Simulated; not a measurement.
# GaAs (F-43m): the gap up the ladder of methods

Wanted: a ladder of band gaps for GaAs (F-43m), cheapest first.

Main program and level: unnamed code; density functionals, hybrids and G0W0, plane waves, PAW.

**Experimental background.**

- Gap 1.51 eV: band-edge emission energy from PL (direct gap at Gamma); photoluminescence, 633 nm excitation; 77 K; bulk crystal (MBE GaAs matrix around a thin InAs wetting layer on semi-insulating GaAs (100)) (“Photoluminescence of InAs/GaAs quantum dots under direct two-photon excitation”, 2020, pmc:7331710).

- Gap 1.418 ± 0.005 eV: direct gap E0 at Gamma from PR; modulated photoreflectance, low-field lineshape fit; 300 K; bulk crystal (semi-insulating GaAs(001) reference substrate) (“Evidence of valence band perturbations in GaAsN/GaAs(001): A combined variable-angle spectroscopic ellipsometry and modulated photoreflectance investigation”, 2008, arxiv:0805.2212).

- Gap 1.42 eV: fundamental direct gap E0 at Gamma, seen as sharp points in Psi and Delta; spectroscopic ellipsometry; 300 K; bulk crystal (semi-insulating GaAs (100) substrate) (“Ellipsometric study of the Electronic Structure of GaMnAs and LT-GaAs”, 2004, arxiv:cond-mat/0404304).

- Gap 1.412 ± 0.01 eV: direct gap E0 at Gamma from ellipsometry; variable-angle spectroscopic ellipsometry, parametric critical-point fit; 300 K; bulk crystal (semi-insulating GaAs(001) reference substrate with native oxide) (“Evidence of valence band perturbations in GaAsN/GaAs(001): A combined variable-angle spectroscopic ellipsometry and modulated photoreflectance investigation”, 2008, arxiv:0805.2212).

Report form: the programs' logs are mostly left out.

In doubt: masses and optical values from hybrid runs of this build are listed as unsure (step 7), which bears on the screening that GW takes from such a start.

## (1) Set-up

It takes space group F-43m (No. 216, cubic). Conventional cell: a = 5.654 Å, b = 5.654 Å, c = 5.654 Å, α = 90.00°, β = 90.00°, γ = 90.00°. Ga has 4 As at 2.45 Å nearest. As has 4 Ga at 2.45 Å nearest. Farther neighbours are not listed.

The cell and positions come from the Crystallography Open Database and are kept as given unless a step says otherwise.

## (2) PBE on the 8×8×8 mesh

The cheap functional maps the bands first; the places of the edges decide which points the dearer methods must see.

This step: DFT, PBE, plane waves, PAW; PAW set soft_1.

The input, input.yaml:

```yaml
crystal:
  lattice:
    - [0.0, 2.82685, 2.82685]
    - [2.82685, 0.0, 2.82685]
    - [2.82685, 2.82685, 0.0]
  atoms:
    - { symbol: Ga, position: [0.0, 0.0, 0.0] }
    - { symbol: As, position: [0.25, 0.25, 0.25] }
kpoints:
  mp_grid: { grid: [8, 8, 8] }
  band_path:
    path:
      - [[0.0, 0.0, 0.0], [-0.5, -0.5, 0.0], [-0.375, -0.375, 0.25]]
      - [[-0.375, 0.0, 0.375], [0.0, 0.0, 0.0], [0.0, 0.0, 0.5], [-0.5, -0.25, 0.25], [-0.5, -0.5, 0.0]]
    npoints: 10
hamiltonian:
  xc: pbe
  pseudopotentials: { kind: paw, paw: { folder: soft_1 } }
scf:
  occupations: { method: fermi_dirac, width: 0.02 }
  n_extra_bands: 4
output:
  eigenvalues: true
  write_density: true
  write_potential: true
  elf: true
  volumetric_format: npy
```

Command:

```sh
$ dft run input.yaml --threads 3 --pin off --max-ram 92160MiB --backend cuda --events-out ev --progress --plain --runs-dir out --devices 1 --max-vram 13GiB
```

It took 11 s on 1 × NVIDIA H100 80GB HBM3 (shared by 6 runs) with 3 threads of AMD EPYC 7R13 (Zen 3), shared host; peak memory 0.92 GiB; 3.4 s of CPU time.

This step gave:

```
filled bands         : 14
gap                  : 0.5181 eV
valence top at       : Γ
conduction bottom at : Γ
least direct gap     : 0.5181 eV
```

The gap is direct, at Γ.

## (3) PBE+SOC on the 8×8×8 mesh

Spin-orbit coupling can split or shift the edges; a non-collinear run measures by how much.

This step: DFT, PBE with spin-orbit coupling, plane waves, PAW; PAW set soft_1.

The input, input.yaml:

```yaml
crystal:
  lattice:
    - [0.0, 2.82685, 2.82685]
    - [2.82685, 0.0, 2.82685]
    - [2.82685, 2.82685, 0.0]
  atoms:
    - { symbol: Ga, position: [0.0, 0.0, 0.0] }
    - { symbol: As, position: [0.25, 0.25, 0.25] }
kpoints:
  mp_grid: { grid: [8, 8, 8] }
  band_path:
    path:
      - [0.0, 0.0, 0.0]
      - [-0.5, -0.5, 0.0]
      - [-0.375, -0.375, 0.25]
      - [-0.375, 0.0, 0.375]
      - [0.0, 0.0, 0.5]
      - [-0.5, -0.25, 0.25]
    npoints: 1
hamiltonian:
  xc: pbe
  pseudopotentials: { kind: paw_fr, paw: { folder: soft_1 } }
scf:
  occupations: { method: fermi_dirac, width: 0.02 }
  n_extra_bands: 8
magnetization:
  noncollinear: true
  spin_orbit: true
output:
  eigenvalues: true
```

The job ended after 9.3 s (1 × NVIDIA H100 80GB HBM3 (shared by 6 runs) with 3 threads; peak memory 1 GiB; 7.9 s of CPU time).

Numbers from this step:

```yaml
gap: 0.4101 eV
valence_top_at: Γ
conduction_bottom_at: Γ
least_direct_gap: 0.4101 eV
```

The gap stands −0.11 eV against PBE.

## (4) HSE06 on the 4×4×4 mesh

HSE06 mixes in a quarter of exact exchange at short range. Exchange couples all pairs of k points, which makes a full band path dear, so levels are read on the mesh and at chosen points.

This step: DFT, HSE06, plane waves, PAW; PAW set soft_1.

input.yaml, the sections that differ from step 3:

```yaml
kpoints:
  mp_grid: { grid: [4, 4, 4] }
  band_path:
    path:
      - [0.0, 0.0, 0.0]
      - [-0.5, -0.5, 0.0]
      - [-0.375, -0.375, 0.25]
      - [-0.375, 0.0, 0.375]
      - [0.0, 0.0, 0.5]
      - [-0.5, -0.25, 0.25]
    npoints: 1
hamiltonian:
  xc: hse06
  pseudopotentials: { kind: paw, paw: { folder: soft_1 } }
scf:
  occupations: { method: fixed }
  n_extra_bands: 4
# crystal, output: as in step 3
# magnetization: removed
```

It took 21 s on 1 × NVIDIA H100 80GB HBM3 (shared by 6 runs) with 3 threads; peak memory 1 GiB.

This step gave:

```yaml
gap: 1.474 eV
valence_top_at: Γ
conduction_bottom_at: Γ
least_direct_gap: 1.474 eV
```

The gap stands +0.96 eV against PBE.

## (5) HSE06+SOC on the 4×4×4 mesh

This step: DFT, HSE06 with spin-orbit coupling, plane waves, PAW; PAW set soft_1.

input.yaml, the sections that differ from step 4:

```yaml
hamiltonian:
  xc: hse06
  pseudopotentials: { kind: paw_fr, paw: { folder: soft_1 } }
scf:
  occupations: { method: fermi_dirac, width: 0.02 }
  n_extra_bands: 8
magnetization:
  noncollinear: true
  spin_orbit: true
output:
  eigenvalues: true
  write_density: true
  write_potential: true
  elf: true
  volumetric_format: npy
# crystal, kpoints: as in step 4
```

Run time: 28 s. Hardware: 1 × NVIDIA H100 80GB HBM3 (shared by 6 runs) with 3 threads; peak memory 1.4 GiB.

This step gave:

```yaml
gap: 1.356 eV
valence_top_at: Γ
conduction_bottom_at: Γ
least_direct_gap: 1.356 eV
```

The gap stands −0.12 eV against HSE06.

## (6) G0W0@PBE, 8×8×8 mesh, 759 empty bands, screening to 380 eV, hard PAW files

Now the one-shot GW correction: screening in the RPA, then the self-energy of the levels asked for. This step takes hard PAW files.

This step: G0W0 on PBE, plane waves, PAW.

The input, input.yaml:

```yaml
crystal:
  lattice:
    - [0.0, 2.82685, 2.82685]
    - [2.82685, 0.0, 2.82685]
    - [2.82685, 2.82685, 0.0]
  atoms:
    - { symbol: Ga, position: [0.0, 0.0, 0.0] }
    - { symbol: As, position: [0.25, 0.25, 0.25] }
kpoints:
  mp_grid: { grid: [8, 8, 8] }
hamiltonian:
  xc: pbe
  pseudopotentials: { kind: paw, source: dft }
scf:
  occupations: { method: fixed }
gw:
  n_empty_bands: 759
  ecut_chi: 380
  qp_bands: [v2, c2]
  qp_kpoints: band_edges
  screening: { model: contour_deformation }
```

It took 8.8 min on 1 × NVIDIA H100 80GB HBM3 (shared by 6 runs) with 3 threads; peak memory 6.1 GiB.

This step gave:

| Quantity | Value |
| --- | --- |
| bands summed | 777 |
| RPA ε∞ on this mesh (eigenvalues) | 27.90, 27.90, 27.90 |
| plane waves in the screening matrix | 749 |
| G0W0 gap on the mesh | 1.220 eV |
| k of the valence top | 0, 0, 0 |
| k of the conduction bottom | 0, 0, 0 |
| starting gap on the mesh | 0.5203 eV |
| least direct G0W0 gap on the computed points | 1.220 eV |

The gap on the mesh goes from 0.52 eV to 1.22 eV, a correction of +0.70 eV. Between the two edge states, bare exchange in place of the xc potential would open the gap by 5.24 eV, and correlation takes back 4.54 eV.

## (7) G0W0@HSE06, 8×8×8 mesh, 405 empty bands, screening to 250 eV, hard PAW files

One-shot GW remembers its start. Another functional's orbitals and levels show by how much. Bands and cutoff are not those of the step before, so part of the change comes from them.

This step: G0W0 on HSE06, plane waves, PAW.

input.yaml: that of step 6 with these lines changed.

```diff
@@ -11,3 +11,3 @@
 hamiltonian:
-  xc: pbe
+  xc: hse06
   pseudopotentials: { kind: paw, source: dft }
@@ -16,4 +16,4 @@
 gw:
-  n_empty_bands: 759
-  ecut_chi: 380
+  n_empty_bands: 405
+  ecut_chi: 250
   qp_bands: [v2, c2]
```

Wall time 8.7 min (1 × NVIDIA H100 80GB HBM3 (shared by 6 runs) with 3 threads); peak memory 12 GiB.

Numbers from this step:

```
bands summed                                 : 423
RPA ε∞ on this mesh (eigenvalues)            : 10.23, 10.23, 10.23
plane waves in the screening matrix          : 411
G0W0 gap on the mesh                         : 1.688 eV
k of the valence top                         : 0, 0, 0
k of the conduction bottom                   : 0, 0, 0
starting gap on the mesh                     : 1.418 eV
least direct G0W0 gap on the computed points : 1.688 eV
```

Against the run with 8×8×8 mesh, 759 empty bands, screening to 380 eV, hard PAW files on PBE, the gap moves by +0.47 eV, while the start moved by +0.90 eV.

## (8) All levels together

Times are wall times on 1 × NVIDIA H100 80GB HBM3 (shared by 6 runs) with 3 threads of AMD EPYC 7R13 (Zen 3), shared host, good to a factor of about two. G0W0 rows are gaps on the mesh, lowered by the amount that the mesh misses the start's edges, a rough step that assumes the same correction there, and left as they are where G0W0 moved an edge. Each GW time includes its own self-consistent start, and the row with a band path holds that path's cost.

```csv
level,mesh,"empty bands, cutoff",gap (eV),least direct gap (eV),time
PBE,8×8×8,-,0.52,0.52,11 s
PBE+SOC,8×8×8,-,0.41,0.41,9.3 s
HSE06,4×4×4,-,1.47,1.47,21 s
HSE06+SOC,4×4×4,-,1.36,1.36,28 s
G0W0@PBE,8×8×8,"759, 380 eV",1.22,-,8.8 min
G0W0@HSE06,8×8×8,"405, 250 eV",1.69,-,8.7 min
```

## (9) Summary of results

```yaml
pbe: 0.52 eV
pbe_soc: 0.41 eV
hse06: 1.47 eV
hse06_soc: 1.36 eV
g0w0_pbe: 1.22 eV (777 bands)
g0w0_hse06: 1.69 eV (423 bands)
how_g0w0_is_read: gap on the mesh, lowered by the amount that the mesh misses the start's edges, a rough step that assumes the same correction there
known_limits: not at the basis limit; mesh may overstate the screening; no spin-orbit coupling; coarse k mesh
```

The lowest rung within 0.25 eV of the measured gap is HSE06 (1.37 eV with the spin-orbit change added). Of the functionals, HSE06 lies nearest G0W0@PBE (+0.25 eV), at 0.041 times its time. The G0W0 values span 0.47 eV over their starting points, which themselves span 0.90 eV; the highest and lowest are at different counts of bands, so the spread is not like for like. Spin-orbit coupling changes the PBE gap by −0.11 eV; only rows marked SOC hold it. The G0W0 rows differ in bands and cutoff, so their differences hold a basis part of either sign. Against experiment, by G0W0@PBE: the direct gap of 1.22 eV lies −0.29 eV from the measured 1.51 eV (exciton, 77 K, 2020); the direct gap of 1.22 eV lies −0.20 eV from the measured 1.418 ± 0.005 eV (direct, 300 K, 2008); the direct gap of 1.22 eV lies −0.20 eV from the measured 1.42 eV (direct, 300 K, 2004); the direct gap of 1.22 eV lies −0.19 eV from the measured 1.412 ± 0.01 eV (direct, 300 K, 2008). An exciton line or allowed optical edge lies below the quasiparticle gap by the binding energy; a forbidden edge can push the onset above it. Against 1.42 eV, the median of the reports other than exciton lines (an optical edge can lie above the fundamental gap where that is forbidden), the errors run, with the spin-orbit change of −0.11 eV added to the rows that lack it: HSE06 −0.05, HSE06+SOC −0.06, G0W0@HSE06 +0.16, G0W0@PBE −0.31, PBE −1.01, PBE+SOC −1.01 eV. The calculation has static nuclei and no excitons; a measured gap holds zero-point and thermal motion, which mostly lowers it. Bands and cutoff are finite, so the gap is not at the basis limit. The miss can reach some tenths of an eV and take either sign; the mesh is an error of its own. The 8×8×8 mesh is coarse for this cell (its supercell is 32 Å along the shortest edge). The RPA ε∞ on it, from the PBE start, is 27.90; such meshes misread the long-range screening, most where the gap is narrow. For the PBE start: The RPA ε∞ on this mesh reaches over 25; with a narrow direct gap a coarse mesh can overstate it, and the correction is then too small.

[Paths, hosts, dates, memory and timing lines, banners, echoed tables and standing remarks are left out of the program output.]

[Logs are printed without paths, hosts, clocks, repeated set-up lines and the standing remarks that a program may print on its own settings, such as how far it seeks lower states.]

[Runs of the session that timed out or met a known fault of the program may be left out.]

[Cells called generated may have been cut or substituted from an entry of the Crystallography Open Database or the Materials Project.]

[Hosts, paths, dates, database ids (printed as entryN), source tags and the programs' standing remarks are cut or masked in the printed files.]
